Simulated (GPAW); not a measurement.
# Near-edge structure at the N K edge of Nb2N (P-3m1)

What does one-electron theory with a core hole give for the N K edge of Nb2N (P-3m1)?

Method: X-ray absorption from dipole matrix elements to empty bands, plane-wave PAW LDA, in GPAW 26.7.0.

Most raw output is cut from this account.

### Step 1. The starting structure

The structure is trigonal, space group P-3m1 (No. 164). The conventional cell has a = 3.157 Å, b = 3.157 Å, c = 4.857 Å, α = 90.00°, β = 90.00°, γ = 120.00°. Nearest to Nb lie 3 N at 2.18 Å. Nearest to N lie 6 Nb at 2.18 Å. Farther neighbours and most contacts between anions are not listed.

As a file:

```cif
data_structure
_symmetry_space_group_name_H-M 'P 1'
_symmetry_Int_Tables_number 1
_cell_length_a 3.1574
_cell_length_b 3.1574
_cell_length_c 4.8567
_cell_angle_alpha 90.000
_cell_angle_beta 90.000
_cell_angle_gamma 120.000
_cell_volume 41.93
loop_
_atom_site_label
_atom_site_type_symbol
_atom_site_fract_x
_atom_site_fract_y
_atom_site_fract_z
_atom_site_occupancy
Nb1 Nb 0.33333 0.66667 0.74758 1
Nb2 Nb 0.66667 0.33333 0.25242 1
N3 N 0.00000 0.00000 0.50000 1
```

### Step 2. Ground state of the crystal

The ground state comes first: it tells whether the system has a gap, which decides how the excited electron is treated.

File scf.py:

```python
import numpy as np
from ase import Atoms
from ase.parallel import parprint, paropen
from gpaw import GPAW, PW, FermiDirac, Mixer, MixerDif, setup_paths
from gpaw.test import gen
setup_paths.insert(0, '.')
gen('N', name='nch1s', xcname='LDA', corehole=(1, 0, 0), write_xml=True)
from gpaw.mpi import world
world.barrier()

atoms = Atoms('Nb2N',
    cell=[[3.15742006, 0, 0],
     [-1.57871003, 2.73440598, 0],
     [0, 0, 4.856693]],
    scaled_positions=[[0.33333333, 0.66666667, 0.74758],
     [0.66666667, 0.33333333, 0.25242],
     [0, 0, 0.5]],
    pbc=True)
atoms.calc = calc = GPAW(legacy_gpaw=True, mode=PW(500, force_complex_dtype=True), xc='LDA', setups={2: 'nch1s'},
    kpts={'size': (9, 9, 5), 'gamma': True}, occupations=FermiDirac(0.05),
    charge=0, mixer=Mixer(0.1, 5, 50), maxiter=150,
    convergence={'density': 0.0001, 'eigenstates': 1e-6}, txt='scf.txt')
energy = atoms.get_potential_energy() + calc.get_reference_energy()
ef = calc.get_fermi_level()
out = dict(energy=energy, fermi=ef, forces=atoms.get_forces().tolist())
parprint(f'all-electron energy {energy:.4f} eV, Fermi level {ef:.4f} eV')
ev = np.array([[calc.get_eigenvalues(k, s) for k in range(len(calc.get_ibz_k_points()))] for s in range(calc.get_number_of_spins())])
out['homo'], out['lumo'], out['counts'] = ev[ev < ef].max(), ev[ev > ef].min(), sorted(set((ev < ef).sum((0, 2)).tolist()))
out['filled'] = (ev[:, 0] < ef).sum(1).tolist()
import json
with paropen('out.json', 'w') as f:
    json.dump(out, f)
```

Launch:

```bash
$ OMP_NUM_THREADS=1 mpirun -n 4 gpaw python scf.py
```

It took 14 s on 4 MPI ranks of Intel Xeon Platinum 8488C (Sapphire Rapids), shared host; peak memory 0.18 GiB; 52 s of CPU time.

The mesh shows no gap, so the system is treated as a metal and the core electron is put at the Fermi level (neutral cell).

### Step 3. Spectrum without a core hole, N atom 3

Without a hole the spectrum is the empty density of states of the right symmetry on the absorber, weighted by matrix elements. It needs only the small cell and serves as the baseline. The data set with a hole of occupation 0 only carries the core orbital.

The absorber has 6 Nb at 2.18 Å (octahedral, site symmetry -3m).

File xas.py:

```python
import numpy as np
from ase import Atoms
from ase.parallel import parprint, paropen
from gpaw import GPAW, PW, FermiDirac, Mixer, MixerDif, setup_paths
from gpaw.test import gen
setup_paths.insert(0, '.')
gen('N', name='nch1s', xcname='LDA', corehole=(1, 0, 0), write_xml=True)
from gpaw.mpi import world
world.barrier()

atoms = Atoms('Nb2N',
    cell=[[3.15742006, 0, 0],
     [-1.57871003, 2.73440598, 0],
     [0, 0, 4.856693]],
    scaled_positions=[[0.33333333, 0.66666667, 0.74758],
     [0.66666667, 0.33333333, 0.25242],
     [0, 0, 0.5]],
    pbc=True)
atoms.calc = calc = GPAW(legacy_gpaw=True, mode=PW(500, force_complex_dtype=True), xc='LDA', setups={2: 'nch1s'},
    kpts={'size': (12, 12, 7), 'gamma': True}, occupations=FermiDirac(0.1),
    charge=0, mixer=Mixer(0.1, 5, 50), maxiter=150,
    convergence={'density': 0.0001, 'eigenstates': 1e-6}, txt='scf.txt')
energy = atoms.get_potential_energy() + calc.get_reference_energy()
ef = calc.get_fermi_level()
out = dict(energy=energy, fermi=ef, forces=atoms.get_forces().tolist())
parprint(f'all-electron energy {energy:.4f} eV, Fermi level {ef:.4f} eV')
ev = np.array([[calc.get_eigenvalues(k, s) for k in range(len(calc.get_ibz_k_points()))] for s in range(calc.get_number_of_spins())])
out['homo'], out['lumo'], out['counts'] = ev[ev < ef].max(), ev[ev > ef].min(), sorted(set((ev < ef).sum((0, 2)).tolist()))
out['filled'] = (ev[:, 0] < ef).sum(1).tolist()

from ase.units import Ha
from gpaw.xas import dipole_matrix_elements
nb = int(calc.get_number_of_electrons() / 2) + 38
top = nb
nscf = calc.fixed_density(kpts={'size': (7, 7, 4), 'gamma': True},
    convergence={'eigenstates': 1.0}, txt='nscf.txt')
nscf.diagonalize_full_hamiltonian(nbands=nb)
cell = atoms.cell.array
ops = [cell.T @ U.T @ np.linalg.inv(cell.T) for U in nscf.wfs.kd.symmetry.op_scc]
E = np.arange(-25, 34, 0.1)
fwhm = np.interp(E, [4, 25], [0.9, 3.5])
Y, X, zero, highest = 0, 0, 1e9, 1e9
for spin in range(nscf.get_number_of_spins()):
    wfs = nscf.wfs
    mine = wfs.bd.get_slice()  # this rank's bands
    A = dipole_matrix_elements(wfs.setups[2])
    eps = np.zeros((wfs.kd.nibzkpts, nb))
    d = np.zeros((3, A.shape[1], wfs.kd.nibzkpts, nb), complex)
    for kpt in wfs.kpt_u:
        if kpt.s == spin and 2 in kpt.P_ani:
            eps[kpt.k, mine] = kpt.eps_n * Ha
            d[:, :, kpt.k, mine] = (kpt.weight * wfs.nspins / 2) ** 0.5 * np.inner(A, kpt.P_ani[2])
    world.sum(eps)
    world.sum(d)
    T = np.einsum('amkn,bmkn->abkn', d, d.conj()).real
    T = sum(np.einsum('ai,ijkn,bj->abkn', R, T, R) for R in ops) / len(ops)
    empty = eps > ef
    zero, highest = min(zero, eps[empty].min()), min(highest, eps[:, top - 1].min())
    lines = [(eps, T, empty)] if spin == 0 else lines + [(eps, T, empty)]
for eps, T, empty in lines:
    f = np.einsum('aakn->akn', T).reshape(3, -1)
    x = eps.ravel() - zero
    w = np.interp(x, E, fwhm) / 2.35482
    g = np.exp(-0.5 * ((E[:, None] - x) / w) ** 2) / (w * (2 * np.pi) ** 0.5)
    Y = Y + (f * empty.ravel()) @ g.T
    X = X + (f * ~empty.ravel()) @ g.T
out.update(E=E.round(2).tolist(), xas=Y.tolist(), xes=X.tolist(), zero=zero, valid=highest - zero, nk=len(eps), nb=nb)
for i in range(0, len(E), 10):
    parprint(f'{E[i]:7.2f}', *(f'{v:10.3e}' for v in Y[:, i]))
import json
with paropen('out.json', 'w') as f:
    json.dump(out, f)
```

Launch:

```bash
$ OMP_NUM_THREADS=1 mpirun -n 4 gpaw python xas.py
```

It took 43 s on 4 MPI ranks; peak memory 0.35 GiB; 2.8 min of CPU time.

The N K spectrum, N atom 3, no core hole (energy from the lowest empty level; intensity scaled to a mean of 1 over the first 20 eV; polarised curves are means over the symmetry-equivalent atoms):

| E (eV) | isotropic | ε ⊥ c | ε ∥ c |
| --- | --- | --- | --- |
| -2.0 | 0.00 | 0.00 | 0.00 |
| -1.5 | 0.00 | 0.00 | 0.00 |
| -1.0 | 0.00 | 0.00 | 0.00 |
| -0.5 | 0.06 | 0.06 | 0.04 |
| 0.0 | 0.43 | 0.47 | 0.36 |
| 0.5 | 1.04 | 1.08 | 0.96 |
| 1.0 | 1.36 | 1.38 | 1.34 |
| 1.5 | 1.82 | 1.93 | 1.60 |
| 2.0 | 1.84 | 1.89 | 1.76 |
| 2.5 | 1.75 | 1.52 | 2.21 |
| 3.0 | 1.46 | 1.30 | 1.76 |
| 3.5 | 1.59 | 1.37 | 2.03 |
| 4.0 | 1.99 | 1.66 | 2.65 |
| 4.5 | 1.92 | 1.88 | 2.01 |
| 5.0 | 1.85 | 2.14 | 1.27 |
| 5.5 | 1.77 | 2.12 | 1.06 |
| 6.0 | 1.28 | 1.55 | 0.76 |
| 6.5 | 0.82 | 0.97 | 0.53 |
| 7.0 | 0.70 | 0.75 | 0.60 |
| 7.5 | 0.80 | 0.74 | 0.91 |
| 8.0 | 0.78 | 0.64 | 1.05 |
| 8.5 | 0.68 | 0.54 | 0.97 |
| 9.0 | 0.68 | 0.57 | 0.90 |
| 9.5 | 0.78 | 0.68 | 1.00 |
| 10.0 | 0.91 | 0.77 | 1.19 |
| 10.5 | 1.00 | 0.88 | 1.24 |
| 11.0 | 1.01 | 0.99 | 1.05 |
| 11.5 | 0.94 | 1.04 | 0.75 |
| 12.0 | 0.84 | 1.02 | 0.49 |
| 12.5 | 0.78 | 0.99 | 0.37 |
| 13.0 | 0.78 | 0.98 | 0.39 |
| 13.5 | 0.81 | 0.98 | 0.48 |
| 14.0 | 0.82 | 0.93 | 0.59 |
| 14.5 | 0.79 | 0.84 | 0.68 |
| 15.0 | 0.74 | 0.75 | 0.73 |
| 15.5 | 0.70 | 0.68 | 0.74 |
| 16.0 | 0.67 | 0.63 | 0.74 |
| 16.5 | 0.65 | 0.60 | 0.74 |
| 17.0 | 0.62 | 0.57 | 0.71 |
| 17.5 | 0.57 | 0.53 | 0.66 |
| 18.0 | 0.52 | 0.48 | 0.60 |
| 18.5 | 0.47 | 0.43 | 0.54 |
| 19.0 | 0.43 | 0.38 | 0.52 |
| 19.5 | 0.42 | 0.36 | 0.53 |
| 20.0 | 0.44 | 0.36 | 0.58 |
| 20.5 | 0.47 | 0.38 | 0.65 |
| 21.0 | 0.51 | 0.41 | 0.71 |
| 21.5 | 0.54 | 0.44 | 0.76 |
| 22.0 | 0.58 | 0.47 | 0.79 |
| 22.5 | 0.60 | 0.50 | 0.80 |
| 23.0 | 0.61 | 0.52 | 0.79 |
| 23.5 | 0.61 | 0.54 | 0.76 |
| 24.0 | 0.61 | 0.56 | 0.73 |
| 24.5 | 0.61 | 0.58 | 0.69 |
| 25.0 | 0.62 | 0.61 | 0.64 |
| 25.5 | 0.63 | 0.65 | 0.59 |
| 26.0 | 0.65 | 0.70 | 0.55 |
| 26.5 | 0.67 | 0.75 | 0.50 |
| 27.0 | 0.69 | 0.80 | 0.46 |
| 27.5 | 0.70 | 0.84 | 0.43 |
| 28.0 | 0.71 | 0.86 | 0.41 |
| 28.5 | 0.71 | 0.87 | 0.41 |
| 29.0 | 0.71 | 0.86 | 0.42 |
| 29.5 | 0.70 | 0.83 | 0.45 |
| 30.0 | 0.69 | 0.79 | 0.49 |
| 30.5 | 0.67 | 0.74 | 0.54 |
| 31.0 | 0.65 | 0.69 | 0.58 |
| 31.5 | 0.63 | 0.63 | 0.62 |
| 32.0 | 0.62 | 0.59 | 0.67 |

Main maxima below 24 eV (height): 1.7 eV (1.89), 4.1 eV (2.01), 7.7 eV (0.81), 10.8 eV (1.01) and 13.8 eV (0.82). A K edge sees empty p states; the first features are N p mixed into the empty d states of the Nb neighbours, and the broad ones above probably into the cations' higher empty bands.

The same matrix elements for filled bands give the N K emission of N atom 3 (ground-state approximation; energy from the lowest empty level, largest value 1):

| E (eV) | emission |
| --- | --- |
| -24.00 | 0.00 |
| -23.25 | 0.00 |
| -22.50 | 0.00 |
| -21.75 | 0.00 |
| -21.00 | 0.00 |
| -20.25 | 0.00 |
| -19.50 | 0.00 |
| -18.75 | 0.00 |
| -18.00 | 0.00 |
| -17.25 | 0.00 |
| -16.50 | 0.00 |
| -15.75 | 0.00 |
| -15.00 | 0.00 |
| -14.25 | 0.00 |
| -13.50 | 0.00 |
| -12.75 | 0.00 |
| -12.00 | 0.00 |
| -11.25 | 0.00 |
| -10.50 | 0.00 |
| -9.75 | 0.00 |
| -9.00 | 0.00 |
| -8.25 | 0.00 |
| -7.50 | 0.17 |
| -6.75 | 0.54 |
| -6.00 | 1.00 |
| -5.25 | 0.31 |
| -4.50 | 0.00 |
| -3.75 | 0.00 |
| -3.00 | 0.02 |
| -2.25 | 0.05 |
| -1.50 | 0.07 |
| -0.75 | 0.04 |
| 0.00 | 0.01 |
| 0.75 | 0.00 |
| 1.50 | 0.00 |
| 2.25 | 0.00 |
| 3.00 | 0.00 |

Emission maxima: -6.0 eV (1.00) and -1.6 eV (0.07).

### Step 4. Supercell without a hole, the energy reference

The photon energy needs a difference of total energies, so the cell and mesh of the coming hole run are first run without a hole.

scf.py: that of step 2 with these lines changed.

```diff
@@ -10,12 +10,33 @@
 
-atoms = Atoms('Nb2N',
-    cell=[[3.15742006, 0, 0],
-     [-1.57871003, 2.73440598, 0],
-     [0, 0, 4.856693]],
-    scaled_positions=[[0.33333333, 0.66666667, 0.74758],
-     [0.66666667, 0.33333333, 0.25242],
-     [0, 0, 0.5]],
+atoms = Atoms('Nb16N8',
+    cell=[[-4.73613009, -2.73440598, -4.856693],
+     [4.73613009, 2.73440598, -4.856693],
+     [3.15742006, -5.46881197, -4.856693]],
+    scaled_positions=[[0.66787667, 0.83454333, 0.75],
+     [0.16787667, 0.33454333, 0.75],
+     [0.91787667, 0.08454333, 0.25],
+     [0.79287667, 0.45954333, 0],
+     [0.29287667, 0.95954333, 0],
+     [0.41787667, 0.58454333, 0.25],
+     [0.04287667, 0.70954333, 0.5],
+     [0.54287667, 0.20954333, 0.5],
+     [0.70712333, 0.04045667, 0],
+     [0.20712333, 0.54045667, 0],
+     [0.95712333, 0.29045667, 0.5],
+     [0.83212333, 0.66545667, 0.25],
+     [0.33212333, 0.16545667, 0.25],
+     [0.45712333, 0.79045667, 0.5],
+     [0.08212333, 0.91545667, 0.75],
+     [0.58212333, 0.41545667, 0.75],
+     [0.75, 0.75, 0],
+     [0.25, 0.25, 0],
+     [0, 0, 0.5],
+     [0.875, 0.375, 0.25],
+     [0.375, 0.875, 0.25],
+     [0.5, 0.5, 0.5],
+     [0.125, 0.625, 0.75],
+     [0.625, 0.125, 0.75]],
     pbc=True)
-atoms.calc = calc = GPAW(legacy_gpaw=True, mode=PW(500, force_complex_dtype=True), xc='LDA', setups={2: 'nch1s'},
-    kpts={'size': (9, 9, 5), 'gamma': True}, occupations=FermiDirac(0.05),
+atoms.calc = calc = GPAW(legacy_gpaw=True, mode=PW(500, force_complex_dtype=True), xc='LDA', setups={16: 'nch1s'},
+    kpts={'size': (3, 3, 3), 'gamma': True}, occupations=FermiDirac(0.1),
     charge=0, mixer=Mixer(0.1, 5, 50), maxiter=150,
```

Launch:

```bash
$ OMP_NUM_THREADS=1 mpirun -n 4 gpaw python scf.py
```

Elapsed: 2.5 min, on 4 MPI ranks; peak memory 0.44 GiB; 9.9 min of CPU time.

Reference energy: -1672770.092 eV with the cores included.

### Step 5. Spectrum with XCH, N atom 3

The holes are 7.3 Å apart. In GPAW the data set carries the hole's charge, so charge=0 means a charged cell and charge=-1 a neutral one. The excited electron is kept in the cell, where it fills the lowest empty states and screens the hole. After the field has converged, empty bands are computed with the density fixed and the dipole matrix elements are summed.

File xas.py:

```python
import numpy as np
from ase import Atoms
from ase.parallel import parprint, paropen
from gpaw import GPAW, PW, FermiDirac, Mixer, MixerDif, setup_paths
from gpaw.test import gen
setup_paths.insert(0, '.')
gen('N', name='fch1s', xcname='LDA', corehole=(1, 0, 1), write_xml=True)
from gpaw.mpi import world
world.barrier()

atoms = Atoms('Nb16N8',
    cell=[[-4.73613009, -2.73440598, -4.856693],
     [4.73613009, 2.73440598, -4.856693],
     [3.15742006, -5.46881197, -4.856693]],
    scaled_positions=[[0.66787667, 0.83454333, 0.75],
     [0.16787667, 0.33454333, 0.75],
     [0.91787667, 0.08454333, 0.25],
     [0.79287667, 0.45954333, 0],
     [0.29287667, 0.95954333, 0],
     [0.41787667, 0.58454333, 0.25],
     [0.04287667, 0.70954333, 0.5],
     [0.54287667, 0.20954333, 0.5],
     [0.70712333, 0.04045667, 0],
     [0.20712333, 0.54045667, 0],
     [0.95712333, 0.29045667, 0.5],
     [0.83212333, 0.66545667, 0.25],
     [0.33212333, 0.16545667, 0.25],
     [0.45712333, 0.79045667, 0.5],
     [0.08212333, 0.91545667, 0.75],
     [0.58212333, 0.41545667, 0.75],
     [0.75, 0.75, 0],
     [0.25, 0.25, 0],
     [0, 0, 0.5],
     [0.875, 0.375, 0.25],
     [0.375, 0.875, 0.25],
     [0.5, 0.5, 0.5],
     [0.125, 0.625, 0.75],
     [0.625, 0.125, 0.75]],
    pbc=True)
atoms.calc = calc = GPAW(legacy_gpaw=True, mode=PW(500, force_complex_dtype=True), xc='LDA', setups={16: 'fch1s'},
    kpts={'size': (3, 3, 3), 'gamma': True}, occupations=FermiDirac(0.1),
    charge=-1, mixer=Mixer(0.1, 5, 50), maxiter=150,
    convergence={'density': 0.0001, 'eigenstates': 1e-6}, txt='scf.txt')
energy = atoms.get_potential_energy() + calc.get_reference_energy()
ef = calc.get_fermi_level()
out = dict(energy=energy, fermi=ef, forces=atoms.get_forces().tolist())
parprint(f'all-electron energy {energy:.4f} eV, Fermi level {ef:.4f} eV')
ev = np.array([[calc.get_eigenvalues(k, s) for k in range(len(calc.get_ibz_k_points()))] for s in range(calc.get_number_of_spins())])
out['homo'], out['lumo'], out['counts'] = ev[ev < ef].max(), ev[ev > ef].min(), sorted(set((ev < ef).sum((0, 2)).tolist()))
out['filled'] = (ev[:, 0] < ef).sum(1).tolist()

from ase.units import Ha
from gpaw.xas import dipole_matrix_elements
nb = int(calc.get_number_of_electrons() / 2) + 282
top, nb = nb, nb + 8 + nb // 12
nscf = calc.fixed_density(kpts={'size': (3, 3, 3), 'gamma': True}, nbands=nb,
    convergence={'bands': top, 'eigenstates': 5e-3}, maxiter=60, txt='nscf.txt')
cell = atoms.cell.array
ops = [cell.T @ U.T @ np.linalg.inv(cell.T) for U in nscf.wfs.kd.symmetry.op_scc]
E = np.arange(-6, 34, 0.1)
fwhm = np.interp(E, [4, 25], [0.9, 3.5])
Y, X, zero, highest = 0, 0, 1e9, 1e9
for spin in range(nscf.get_number_of_spins()):
    wfs = nscf.wfs
    mine = wfs.bd.get_slice()  # this rank's bands
    A = dipole_matrix_elements(wfs.setups[16])
    eps = np.zeros((wfs.kd.nibzkpts, nb))
    d = np.zeros((3, A.shape[1], wfs.kd.nibzkpts, nb), complex)
    for kpt in wfs.kpt_u:
        if kpt.s == spin and 16 in kpt.P_ani:
            eps[kpt.k, mine] = kpt.eps_n * Ha
            d[:, :, kpt.k, mine] = (kpt.weight * wfs.nspins / 2) ** 0.5 * np.inner(A, kpt.P_ani[16])
    world.sum(eps)
    world.sum(d)
    T = np.einsum('amkn,bmkn->abkn', d, d.conj()).real
    T = sum(np.einsum('ai,ijkn,bj->abkn', R, T, R) for R in ops) / len(ops)
    empty = eps > ef
    zero, highest = min(zero, eps[empty].min()), min(highest, eps[:, top - 1].min())
    lines = [(eps, T, empty)] if spin == 0 else lines + [(eps, T, empty)]
for eps, T, empty in lines:
    f = np.einsum('aakn->akn', T).reshape(3, -1)
    x = eps.ravel() - zero
    w = np.interp(x, E, fwhm) / 2.35482
    g = np.exp(-0.5 * ((E[:, None] - x) / w) ** 2) / (w * (2 * np.pi) ** 0.5)
    Y = Y + (f * empty.ravel()) @ g.T
    X = X + (f * ~empty.ravel()) @ g.T
out.update(E=E.round(2).tolist(), xas=Y.tolist(), xes=X.tolist(), zero=zero, valid=highest - zero, nk=len(eps), nb=nb)
for i in range(0, len(E), 10):
    parprint(f'{E[i]:7.2f}', *(f'{v:10.3e}' for v in Y[:, i]))
import json
with paropen('out.json', 'w') as f:
    json.dump(out, f)
```

Launch:

```bash
$ OMP_NUM_THREADS=1 mpirun -n 4 gpaw python xas.py
```

Run time: 6.8 min. Hardware: 4 MPI ranks; peak memory 0.76 GiB.

The N K spectrum, N atom 3, excited-electron core hole (neutral cell) (energy from the lowest empty level; intensity scaled to a mean of 1 over the first 20 eV; polarised curves are means over the symmetry-equivalent atoms):

| E (eV) | isotropic | ε ⊥ c | ε ∥ c |
| --- | --- | --- | --- |
| -2.0 | 0.00 | 0.00 | 0.00 |
| -1.5 | 0.00 | 0.00 | 0.00 |
| -1.0 | 0.01 | 0.01 | 0.01 |
| -0.5 | 0.14 | 0.14 | 0.13 |
| 0.0 | 0.89 | 0.93 | 0.79 |
| 0.5 | 2.12 | 2.28 | 1.79 |
| 1.0 | 2.85 | 2.81 | 2.95 |
| 1.5 | 2.56 | 2.36 | 2.96 |
| 2.0 | 1.82 | 1.67 | 2.12 |
| 2.5 | 1.55 | 1.39 | 1.87 |
| 3.0 | 1.56 | 1.41 | 1.85 |
| 3.5 | 1.70 | 1.67 | 1.78 |
| 4.0 | 1.77 | 1.90 | 1.51 |
| 4.5 | 1.62 | 1.85 | 1.15 |
| 5.0 | 1.38 | 1.63 | 0.86 |
| 5.5 | 1.03 | 1.23 | 0.61 |
| 6.0 | 0.68 | 0.79 | 0.45 |
| 6.5 | 0.51 | 0.53 | 0.46 |
| 7.0 | 0.58 | 0.51 | 0.71 |
| 7.5 | 0.72 | 0.58 | 1.00 |
| 8.0 | 0.74 | 0.60 | 1.03 |
| 8.5 | 0.69 | 0.57 | 0.92 |
| 9.0 | 0.70 | 0.60 | 0.91 |
| 9.5 | 0.83 | 0.73 | 1.02 |
| 10.0 | 0.97 | 0.91 | 1.09 |
| 10.5 | 1.02 | 1.04 | 0.99 |
| 11.0 | 0.96 | 1.07 | 0.75 |
| 11.5 | 0.85 | 1.02 | 0.51 |
| 12.0 | 0.76 | 0.95 | 0.38 |
| 12.5 | 0.73 | 0.92 | 0.35 |
| 13.0 | 0.74 | 0.91 | 0.42 |
| 13.5 | 0.76 | 0.88 | 0.54 |
| 14.0 | 0.75 | 0.79 | 0.67 |
| 14.5 | 0.70 | 0.67 | 0.76 |
| 15.0 | 0.66 | 0.59 | 0.79 |
| 15.5 | 0.63 | 0.56 | 0.79 |
| 16.0 | 0.62 | 0.55 | 0.77 |
| 16.5 | 0.61 | 0.55 | 0.74 |
| 17.0 | 0.58 | 0.52 | 0.70 |
| 17.5 | 0.53 | 0.48 | 0.63 |
| 18.0 | 0.48 | 0.43 | 0.58 |
| 18.5 | 0.45 | 0.40 | 0.56 |
| 19.0 | 0.45 | 0.38 | 0.58 |
| 19.5 | 0.48 | 0.39 | 0.65 |
| 20.0 | 0.52 | 0.42 | 0.72 |
| 20.5 | 0.56 | 0.45 | 0.78 |
| 21.0 | 0.61 | 0.50 | 0.83 |
| 21.5 | 0.64 | 0.54 | 0.84 |
| 22.0 | 0.67 | 0.59 | 0.84 |
| 22.5 | 0.69 | 0.63 | 0.82 |
| 23.0 | 0.70 | 0.66 | 0.79 |
| 23.5 | 0.70 | 0.68 | 0.75 |
| 24.0 | 0.71 | 0.71 | 0.71 |
| 24.5 | 0.72 | 0.74 | 0.66 |
| 25.0 | 0.73 | 0.78 | 0.62 |
| 25.5 | 0.74 | 0.83 | 0.57 |
| 26.0 | 0.76 | 0.88 | 0.53 |
| 26.5 | 0.78 | 0.92 | 0.49 |
| 27.0 | 0.79 | 0.96 | 0.46 |
| 27.5 | 0.80 | 0.97 | 0.44 |
| 28.0 | 0.79 | 0.96 | 0.45 |
| 28.5 | 0.78 | 0.93 | 0.47 |
| 29.0 | 0.76 | 0.88 | 0.51 |
| 29.5 | 0.73 | 0.82 | 0.56 |
| 30.0 | 0.71 | 0.75 | 0.63 |
| 30.5 | 0.70 | 0.70 | 0.70 |
| 31.0 | 0.69 | 0.65 | 0.77 |
| 31.5 | 0.69 | 0.62 | 0.83 |
| 32.0 | 0.70 | 0.61 | 0.88 |

Main maxima below 24 eV (height): 1.1 eV (2.88), 3.9 eV (1.78), 7.8 eV (0.75) and 10.5 eV (1.02). 

The total-energy difference is 402.66 eV. One term is added: -7.76 eV, since the hole is spin-paired here and a spin-polarised one costs that much less in the free atom (computed apart). The photon energy is then 394.90 eV. The functional leaves an error in such absolute values: in the free atom LDA prices this hole 3.5 eV below PBE (computed apart), and PBE is itself good to a few eV.

(Continued in part 2 of 2.)

[Logs are printed without paths, hosts, clocks, repeated set-up lines and the standing remarks that a program may print on its own settings, such as how far it seeks lower states.]

[Hosts, paths, dates, database ids (printed as entryN), source tags and the programs' standing remarks are cut or masked in the printed files.]

[Lists of maxima count a maximum above −3 eV only where it reaches 4 % of the highest in the window and stands out from its surroundings by 2 % of it (1.5 % where it reaches 55 %); shoulders and weaker maxima are passed over, and of the rest the first, up to two pre-edge ones and the few strongest are named.]
